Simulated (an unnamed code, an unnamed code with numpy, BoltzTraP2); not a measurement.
## AlN: Seebeck coefficient, 300 K against p-type doping, fitted and tested on a withheld row

System: AlN, 1 Al and 1 N in the cell, space group F-43m. Cell as run: a = 3.089, b = 3.089, c = 3.089 Å, angles 60.0, 60.0, 60.0°, 2 atoms. From the study “Band extrema and thermoelectric coefficients of AlN”.

Method: DFT PBEsol, scalar-relativistic, plane waves, PAW (unnamed code). Settings shared by all rows: cutoff 420 eV, Gaussian occupations. Semilocal functionals usually give gaps that are too small, and light masses that are too light along with them. The cell is held at the given size, where this functional leaves a pressure of 1.3 GPa; gaps, masses and elastic constants belong to that cell. Without spin–orbit coupling the valence top is threefold; the coupling would split off one band and change the heavy-hole masses.

Boltzmann transport in rigid bands with a constant relaxation time, without phonon drag. Mean of the diagonal.

Results; the value marked ? is withheld:

| p-type doping (cm⁻³) | Seebeck coefficient, 300 K (μV/K) |
| --- | --- |
| 1.000e17 | 933.9 |
| 1.000e18 | ? |
| 3.000e18 | 640.8 |
| 1.000e19 | 537.2 |
| 3.000e19 | 442.8 |
| 1.000e20 | 340.1 |
| 3.000e20 | 248.3 |
| 1.000e21 | 153.7 |

Q: Fit the rows given and predict the Seebeck coefficient, 300 K at p-type doping = 1.000e18 cm⁻³.

**Law.** For a non-degenerate semiconductor the Seebeck coefficient moves by (k/e) ln 10 = 198 μV/K for each decade of carriers, a straight line in log10 n. Only rows with |S| over 200 μV/K (a picked bound, near the onset of degeneracy) and past any maximum of |S| are used. In symbols, S = c0 + c1 log10 n, with Seebeck coefficient, 300 K in μV/K.

**Fit.** Least squares on 6 rows: the means are 19.0718 for log10 n and 523.85 for the value; the sums about the means are Sxx = 7.65163 and Sxy = -1510.66. So c1 = Sxy/Sxx = -197.43 and c0 = 523.85 − c1 × 19.0718 = 4289.21.

| p-type doping (cm⁻³) | log10 n | computed | fit | computed − fit |
| --- | --- | --- | --- | --- |
| 1.000e17 | 17 | 933.9 | 932.90 | 1.00 |
| 3.000e18 | 18.477 | 640.8 | 641.30 | -0.50 |
| 1.000e19 | 19 | 537.2 | 538.04 | -0.84 |
| 3.000e19 | 19.477 | 442.8 | 443.87 | -1.07 |
| 1.000e20 | 20 | 340.1 | 340.61 | -0.51 |
| 3.000e20 | 20.477 | 248.3 | 246.44 | 1.86 |

The slope is -197 μV/K a decade, 100 % of the non-degenerate 198.

**Prediction.** At p-type doping = 1.000e18 cm⁻³, log10 n = 18, so the law predicts 735.47 μV/K. The computed value is 735.4 μV/K, within one unit of its last digit of the prediction. The row lies between fitted rows, so this is an interpolation. The miss is of the size of the rounding of the printed values.

Wall times in the study that this comes from, which may hold more runs than are used here (unnamed code, PBEsol, AlN, 2 atoms, cutoff 420 eV), all on 4 threads of Arm Neoverse V1, shared host:

| run | k-mesh | dense mesh | wall time |
| --- | --- | --- | --- |
| SCF | 8×8×8 | – | 0.37 s |
| SCF | 10×10×10 | – | 0.55 s |
| SCF, dense-mesh levels and bands, from a saved state | 10×10×10 | 24×24×24 | 2.3 s |
| SCF and states at listed k-points, from a saved state | 10×10×10 | – | 1.2 s |

[Hosts, paths, dates, database ids (printed as entryN), source tags and the programs' standing remarks are cut or masked in the printed files.]
